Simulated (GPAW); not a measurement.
# How CdS (Hawleyite) absorbs and reflects light

Aim: the dielectric function of CdS (Hawleyite), and the optical constants that follow from it.

Calculated with GPAW 26.7.0; DFT, LDA, plane-wave PAW (GPAW data sets), scalar-relativistic, RPA, optical limit.

## Step 1: The starting structure

The structure is cubic, space group F-43m (No. 216). The conventional cell has a = 5.833 Å, b = 5.833 Å, c = 5.833 Å, α = 90.00°, β = 90.00°, γ = 90.00°. Nearest to Cd lie 4 S at 2.53 Å. Nearest to S lie 4 Cd at 2.53 Å. Farther neighbours and most contacts between anions are not listed.

## Step 2: Ground state

First the ground state: is it a metal or has it a gap?

This step: DFT, LDA, plane-wave PAW (GPAW data sets), scalar-relativistic, ground state (GPAW 26.7.0).

The input, gs.py:

```python
from ase import Atoms
from ase.dft.bandgap import bandgap
from gpaw import GPAW, PW, FermiDirac

atoms = Atoms(['Cd', 'S'],
              cell=[[0.000000000000, 2.916500000000, 2.916500000000],
                    [2.916500000000, 0.000000000000, 2.916500000000],
                    [2.916500000000, 2.916500000000, 0.000000000000]],
              scaled_positions=[[0.000000000000, 0.000000000000, 0.000000000000],
                                [0.750000000000, 0.750000000000, 0.750000000000]],
              pbc=[True, True, True])
atoms.calc = GPAW(mode=PW(500), xc='LDA', kpts={'size': (7, 7, 7), 'gamma': True},
                  occupations=FermiDirac(0.05), maxiter=150, txt='gs.txt')
print('energy (eV)', atoms.get_potential_energy())
print('Fermi level (eV)', atoms.calc.get_fermi_level())
print('valence electrons', atoms.calc.get_number_of_electrons())
print('gap (eV)', bandgap(atoms.calc, output=None)[0])
print('direct gap (eV)', bandgap(atoms.calc, direct=True, output=None)[0])
atoms.calc.write('gs.gpw')
```

Launch:

```console
$ OMP_NUM_THREADS=1 python gs.py
```

Numbers of over 12 decimals in the logs are rounded to 6 here.

What it wrote:

```text
__  _  _
 | _ |_)|_||  |
 |__||  | ||/\| - 26.7.0

Versions:
  Python: 3.12.14
  ASE:    3.29.0
  Numpy:  2.5.5
  Scipy:  1.18.1
  Libxc:  7.0.0

Input parameters:
  mode=PW(ecut=500.0),
  kpts=MonkhorstPack(size=(7, 7, 7), gamma=True),
  maxiter=150,
  occupations=Occupations(name='fermi-dirac', width=0.05, fixmagmom=False),
  xc=XC(name='LDA')

Diagonalizing LCAO Hamiltonian
Converting LCAO to pw mode

                     S

       Cd

Atoms  # Å, Bohr magnetons
|   | symbol |        x |        y |        z |    initial magnetic moments |
| 0 |     Cd | 0.000000 | 0.000000 | 0.000000 | ( 0.0000,  0.0000,  0.0000) |
| 1 |      S | 4.374750 | 4.374750 | 4.374750 | ( 0.0000,  0.0000,  0.0000) |

Unit cell  # Å
| periodic |        x |        y |        z |  lengths |    angles |
|      yes | 0.000000 | 2.916500 | 2.916500 | 4.124554 | 60.000000 |
|      yes | 2.916500 | 0.000000 | 2.916500 | 4.124554 | 60.000000 |
|      yes | 2.916500 | 2.916500 | 0.000000 | 4.124554 | 60.000000 |

Number of symmetries: 24
Symmetry operations  # r_c * U_cc + t_c -> r_c
|    | kind |            matrix            |
|  0 |  E   |  1, 0, 0,  0, 1, 0,  0, 0, 1 |
|  1 |  σ   |  1, 0, 0,  0, 0, 1,  0, 1, 0 |
|  2 |  σ   |  1, 0,-1,  0, 1,-1,  0, 0,-1 |
|  3 |  C3  |  1, 0,-1,  0, 0,-1,  0, 1,-1 |
|  4 |  C3  |  1,-1, 0,  0,-1, 1,  0,-1, 0 |
|  5 |  σ   |  1,-1, 0,  0,-1, 0,  0,-1, 1 |
|  6 |  σ   |  0, 1, 0,  1, 0, 0,  0, 0, 1 |
|  7 |  C3  |  0, 1, 0,  0, 0, 1,  1, 0, 0 |
|  8 |  C2  |  0, 1,-1,  1, 0,-1,  0, 0,-1 |
|  9 |  S4  |  0, 1,-1,  0, 0,-1,  1, 0,-1 |
| 10 |  C3  |  0, 0, 1,  1, 0, 0,  0, 1, 0 |
| 11 |  σ   |  0, 0, 1,  0, 1, 0,  1, 0, 0 |
| 12 |  S4  |  0, 0,-1,  1, 0,-1,  0, 1,-1 |
| 13 |  C3  |  0, 0,-1,  0, 1,-1,  1, 0,-1 |
| 14 |  S4  |  0,-1, 1,  1,-1, 0,  0,-1, 0 |
| 15 |  C2  |  0,-1, 1,  0,-1, 0,  1,-1, 0 |
| 16 |  C3  |  0,-1, 0,  1,-1, 0,  0,-1, 1 |
| 17 |  S4  |  0,-1, 0,  0,-1, 1,  1,-1, 0 |
| 18 |  S4  | -1, 1, 0, -1, 0, 1, -1, 0, 0 |
| 19 |  C3  | -1, 1, 0, -1, 0, 0, -1, 0, 1 |
| 20 |  C3  | -1, 0, 1, -1, 1, 0, -1, 0, 0 |
| 21 |  S4  | -1, 0, 1, -1, 0, 0, -1, 1, 0 |
| 22 |  σ   | -1, 0, 0, -1, 1, 0, -1, 0, 1 |
| 23 |  C2  | -1, 0, 0, -1, 0, 1, -1, 1, 0 |

BZ-sampling:
  Number of BZ points: 343
  Number of IBZ points: 20

  Monkhorst-Pack size: [7, 7, 7]
  Monkhorst-Pack shift: [0, 0, 0]

K-points  # in reciprocal-cell coordinates
|     |                                coordinates |     weight |
|   0 | (  0.00000000,   0.00000000,   0.00000000) | 0.00291545 |
|   1 | (  0.14285714,   0.14285714,   0.00000000) | 0.01749271 |
|   2 | (  0.14285714,   0.14285714,   0.14285714) | 0.02332362 |
|   3 | (  0.28571429,   0.14285714,   0.14285714) | 0.03498542 |
|   4 | (  0.28571429,   0.28571429,   0.00000000) | 0.01749271 |
|   5 | (  0.28571429,   0.28571429,   0.14285714) | 0.06997085 |
|   6 | (  0.28571429,   0.28571429,   0.28571429) | 0.02332362 |
|   7 | (  0.42857143,  -0.28571429,  -0.28571429) | 0.03498542 |
|   8 | (  0.42857143,   0.28571429,  -0.42857143) | 0.13994169 |
|   9 | (  0.42857143,   0.28571429,  -0.28571429) | 0.06997085 |
| ... |                                            |            |
|  19 | (  0.42857143,   0.42857143,   0.42857143) | 0.02332362 |

Plane wave coefficients: 1275
Cutoff: 500.0 eV

Spin-components: 1 (collinear spins)
Bands:           13
Projectors:      11
Spin-degeneracy: 2
Datatype:        complex128

Parallelization:
  kpt:    1
  domain: 1
  band:   1

Density:
  Valence electrons: 18.0
  Components: 1
  Grid points: [24 24 24]
  Charge: 0.0  # |e|

Potential:
  Grid points: [24 24 24]

species:
  Cd:
    name:    Cadmium
    id:
    Z:       48.0
    valence: 12
    core:    36
    charge:  0.0  # [|e|]
    compensation charges:
      type: gauss
      rc: 0.38  # [Å]
      lmax: 2
    cutoffs:
      filter: 2.12  # [Å]
      core: 2.62  # [Å]
    projectors
    | kind |    occ | energy [eV] | rcut [Å] |
    |   5s |  2.000 |      -5.950 |    1.191 |
    |   5p |  0.000 |      -1.328 |    1.228 |
    |   4d | 10.000 |     -11.904 |    1.164 |
    |    s |        |      21.261 |    1.191 |
    |    p |        |      25.883 |    1.228 |
    |    d |        |      15.307 |    1.164 |

    Using partial waves for Cd as LCAO basis

  S:
    name:    Sulfur
    id:
    Z:       16.0
    valence: 6
    core:    10
    charge:  0.0  # [|e|]
    compensation charges:
      type: gauss
      rc: 0.24  # [Å]
      lmax: 2
    cutoffs:
      filter: 1.77  # [Å]
      core: 1.66  # [Å]
    projectors
    | kind |    occ | energy [eV] | rcut [Å] |
    |   3s |  2.000 |     -17.278 |    0.974 |
    |   3p |  4.000 |      -7.106 |    0.979 |
    |    s |        |       9.933 |    0.974 |
    |    p |        |      20.105 |    0.979 |
    |    d |        |       0.000 |    0.900 |

    Using partial waves for S as LCAO basis

Reference energy: -162860.550595  # eV

eigensolver:
  PPCG
  Converge bands: occupied
  niter=2

density mixing:
  MSR1-Mixer
  Pratt-step length: 0.05
  Maximum mixing coefficient: 0.75
  Old densities: 10
  SVD Regularization: 0.005
  Good broyden scale: 1.0
  Trust region scale: 1.0
  Backstep threshold: 4.0
  History deletion threshold: 6.0
  Fourier metric: weight=20.0, sigma=0.015

occupation numbers:
  Fermi-Dirac:
    width: 0.0500  # eV

poisson solver:
  ecut: 4000.0  # eV

xc functional:
  name: None

convergence criteria:
- Maximum [total energy] change in last 3 cyles: 0.0005 eV / valence electron
- Maximum integral of absolute [dens]ity change: 0.0001 electrons / valence electron
- Maximum integral of absolute [eigenst]ate change: 4e-08 eV^2 / valence electron
maximum number of iterations: 150

SCF iterations
|iter     |      energy | eigst |  dens |
|iter:   1||   -8.075692 | -0.35 |       |
|iter:   2||   -7.975935 | -1.96 | -1.15 |
|iter:   3||   -7.611539 | -1.25 | -1.20 |
|iter:   4||   -7.600938 | -2.97 | -1.70 |
|iter:   5||   -7.599137 | -3.47 | -2.16 |
|iter:   6||   -7.599105c| -4.87 | -2.76 |
|iter:   7||   -7.599107c| -6.33 | -3.50 |
|iter:   8||   -7.599107c| -7.61c| -4.38c|

Converged in 8 steps
SCF loop duration: 6.343 s (0.793 s/step)
Energy contributions relative to reference atoms: (reference = -162860.550595)

Energy contributions:
  Kinetic:          14.221356
  Coulomb:         -12.937529
  Zero:              0.095387
  External:          0.000000
  Xc:               -8.978319
  Entropy:          -0.000002
  Spinorbit:         0.000000
  ----------------------------
  Free energy:      -7.599108
  Extrapolated:     -7.599107

dipole moment: (-16.572760, -16.572760, -16.572760)  # |e|*Ang

Fermi level: 3.784
Eigenvalues  # (at kpt = [0.000, 0.000, 0.000])
| band index |      eig [eV] | occ [0-2] |
|          0 |        -9.062 |     2.000 |
|          1 |        -4.402 |     2.000 |
|          2 |        -4.402 |     2.000 |
|          3 |        -4.402 |     2.000 |
|          4 |        -3.909 |     2.000 |
|          5 |        -3.909 |     2.000 |
|          6 |         3.327 |     2.000 |
|          7 |         3.327 |     2.000 |
|          8 |         3.327 |     2.000 |
|          9 |         4.174 |     0.001 |
|         10 |         9.628 |     0.000 |
|         11 |         9.628 |     0.000 |
|         12 |         9.628 |     0.000 |

Gap: 0.847 eV
Transition (v -> c):
  (s=0, k=0, n=8, [0.00, 0.00, 0.00]) -> (s=0, k=0, n=9, [0.00, 0.00, 0.00])
No difference between direct/indirect transitions

--- standard output ---
energy (eV) -7.599107
Fermi level (eV) 3.783677
valence electrons 18.0
gap (eV) 0.846873
direct gap (eV) 0.846873
```

Wall time 7.9 s (1 thread of Arm Neoverse V1, shared host); peak memory 0.14 GiB.

Read-outs, printed or worked out from the files:

* energy: -7.599 eV
* Fermi energy: 3.784 eV
* gap on the k-mesh: 0.8469 eV
* direct gap on the mesh: 0.8469 eV
* electrons: 18

There is a gap, 0.85 eV on this mesh (points off the mesh can give less), so no carriers' term is needed.

## Step 3: Bands for the response

At the fixed density, many empty bands are solved on the mesh of the response, since the spectrum sums over them.

This step: DFT, LDA, plane-wave PAW (GPAW data sets), scalar-relativistic, bands at fixed density (GPAW 26.7.0).

The input, nscf.py:

```python
from ase.dft.bandgap import bandgap
from gpaw import GPAW, FermiDirac

calc = GPAW('gs.gpw').fixed_density(kpts={'size': (10, 10, 10), 'gamma': True}, nbands=40, convergence={'bands': 34},
                                    occupations=FermiDirac(0.001), txt='nscf.txt')
print('gap (eV)', bandgap(calc, output=None)[0])
print('direct gap (eV)', bandgap(calc, direct=True, output=None)[0])
print('top band over the Fermi level (eV)', min(calc.get_eigenvalues(kpt=k)[33] for k in range(len(calc.get_ibz_k_points()))) - calc.get_fermi_level())
calc.write('full.gpw', mode='all')
```

Launch:

```console
$ OMP_NUM_THREADS=1 python nscf.py
```

What it wrote:

```text
Diagonalizing LCAO Hamiltonian
Converting LCAO to pw mode
convergence criteria:
- Maximum integral of absolute [eigenst]ate change: 4e-08 eV^2 / valence electron
maximum number of iterations: 150

SCF iterations
|iter     |      energy | eigst |  dens |
|iter:   1||             | +3.54 |       |
|iter:   2||             | +1.94 |       |
|iter:   3||             | +0.87 |       |
|iter:   4||             | -0.05 |       |
|iter:   5||             | -0.80 |       |
|iter:   6||             | -1.51 |       |
|iter:   7||             | -2.22 |       |
|iter:   8||             | -2.90 |       |
|iter:   9||             | -3.59 |       |
|iter:  10||             | -4.31 |       |
|iter:  11||             | -5.04 |       |
|iter:  12||             | -5.72 |       |
|iter:  13||             | -6.38 |       |
|iter:  14||             | -6.98 |       |
|iter:  15||             | -7.49c|       |
SCF steps: 15
  __  _  _
 | _ |_)|_||  |
 |__||  | ||/\| - 26.7.0

Versions:
  Python: 3.12.14
  ASE:    3.29.0
  Numpy:  2.5.5
  Scipy:  1.18.1
  Libxc:  7.0.0

Input parameters:
  mode=PW(ecut=500.0),
  convergence={'bands': 34},
  gpts=array([24, 24, 24]),
  kpts=MonkhorstPack(size=(10, 10, 10), gamma=True),
  maxiter=150,
  nbands=40,
  occupations=Occupations(name='fermi-dirac', width=0.001, fixmagmom=False),
  parallel={},
  xc=XC(name='LDA')

--- standard output ---
gap (eV) 0.846873
direct gap (eV) 0.846873
top band over the Fermi level (eV) 30.568796
```

It took 78 s on 1 thread; peak memory 0.2 GiB.

## Step 4: Dielectric function, RPA

Transitions between filled and empty bands, summed over the zone, give the optical response, so mesh, band count and broadening shape it.

The induced potential is part of this response.

This step: DFT, LDA, plane-wave PAW (GPAW data sets), scalar-relativistic, RPA, optical limit (GPAW 26.7.0).

The input, df.py:

```python
from gpaw.response.df import DielectricFunction

df = DielectricFunction('full.gpw', frequencies={'type': 'nonlinear', 'domega0': 0.03, 'omega2': 8},
                        ecut=50,
                        eta=0.15,
                        nbands=34,
                        txt='df.txt')
for direction in ['x']:
    df.get_dielectric_function(xc='RPA', direction=direction, filename=f'df_{direction}.csv')
```

Launch:

```console
$ OMP_NUM_THREADS=1 python df.py
```

What it wrote:

```text
Using integrator: PointIntegrator
NonLinearFrequencyDescriptor(from 0.000 to 47.973 eV, 460 points)
Nonperiodic BCs:  [False False False]
Using integrator: PointIntegrator
NonLinearFrequencyDescriptor(from 0.000 to 47.973 eV, 460 points)
Nonperiodic BCs:  [False False False]

Calculating chi0 body with:
    Ground state adapter containing:
    Number of spins: 1
    Number of kpoints: 1000
    Number of irreducible kpoints: 47
    Number of completely occupied states: 9
    Number of partially occupied states: 9

    Linear response parametrization:
    q_c: [0.0, 0.0, 0.0]
    Number of frequency points: 460
    Planewave cutoff: 50.0
    Number of bands: 34
    Number of planewaves: 51
    Broadening (eta): 0.15

Integrating chi0 body.

Symmetries of q_c:
    Direct symmetries (Uq -> q): 24
    Indirect symmetries (TUq -> q): 24
In total 48 allowed symmetries.

47 groups of equivalent kpoints. 95.3% reduction.

Integral kind: spectral function

Calculating chi0 optical extensions with:
    Ground state adapter containing:
    Number of spins: 1
    Number of kpoints: 1000
    Number of irreducible kpoints: 47
    Number of completely occupied states: 9
    Number of partially occupied states: 9

    Linear response parametrization:
    Number of frequency points: 460
    Planewave cutoff: 50.0
    Number of bands: 34
    Number of planewaves: 51
    Broadening (eta): 0.15
Integrating chi0 head and wings.

Symmetries of q_c:
    Direct symmetries (Uq -> q): 24
    Indirect symmetries (TUq -> q): 24
In total 48 allowed symmetries.

47 groups of equivalent kpoints. 95.3% reduction.

Integral kind: spectral function wings
```

The job ended after 10 s (1 thread; peak memory 0.28 GiB).

Read-outs, printed or worked out from the files:

```
electronic dielectric constant ε∞, mean over x, y and z (by symmetry where fewer were run) : 6.911
```

Some rows of df_x.csv (energy; Re and Im without local fields; Re and Im with them):

```text
0.000000, 7.548439, -0.000000, 6.910813, 0.000000
0.429336, 7.825378, 0.276142, 7.185676, 0.275332
0.878195, 7.017497, 2.158734, 6.357187, 2.177607
1.347938, 7.779952, 0.960425, 7.086313, 0.950014
1.840057, 6.750906, 1.666795, 6.003480, 1.657747
2.356191, 7.209443, 1.959165, 6.386844, 1.916026
2.898142, 7.440243, 3.268938, 6.542826, 3.157165
3.467895, 8.138778, 4.319990, 7.094615, 3.971661
4.067647, 5.492283, 5.925969, 4.598239, 5.574517
4.699832, 6.538627, 4.808984, 5.020234, 4.189618
5.367152, 6.315778, 7.070688, 4.674569, 5.573358
6.072622, 1.544052, 8.169676, 1.214324, 6.205384
6.819608, 1.705995, 7.228385, 1.623871, 4.572678
7.611886, -2.053034, 6.602749, -0.118178, 5.308415
8.453705, -2.813678, 3.494854, -1.658807, 3.963134
9.349861, -1.558872, 2.155167, -1.088658, 2.224592
10.305790, -0.746691, 1.721153, -0.396715, 1.581103
11.327680, -0.692465, 1.654319, -0.130742, 1.515213
12.422601, -0.513765, 1.150029, -0.091062, 1.200403
13.598673, -0.008073, 0.897722, 0.228070, 0.845495
```

[end of part 1 of 2]

[Machine, clock and banner lines and Python warnings are left out of the logs.]

[Logs are printed without paths, hosts, clocks, repeated set-up lines and the standing remarks that a program may print on its own settings, such as how far it seeks lower states.]

[Hosts, paths, dates, database ids (printed as entryN), source tags and the programs' standing remarks are cut or masked in the printed files.]
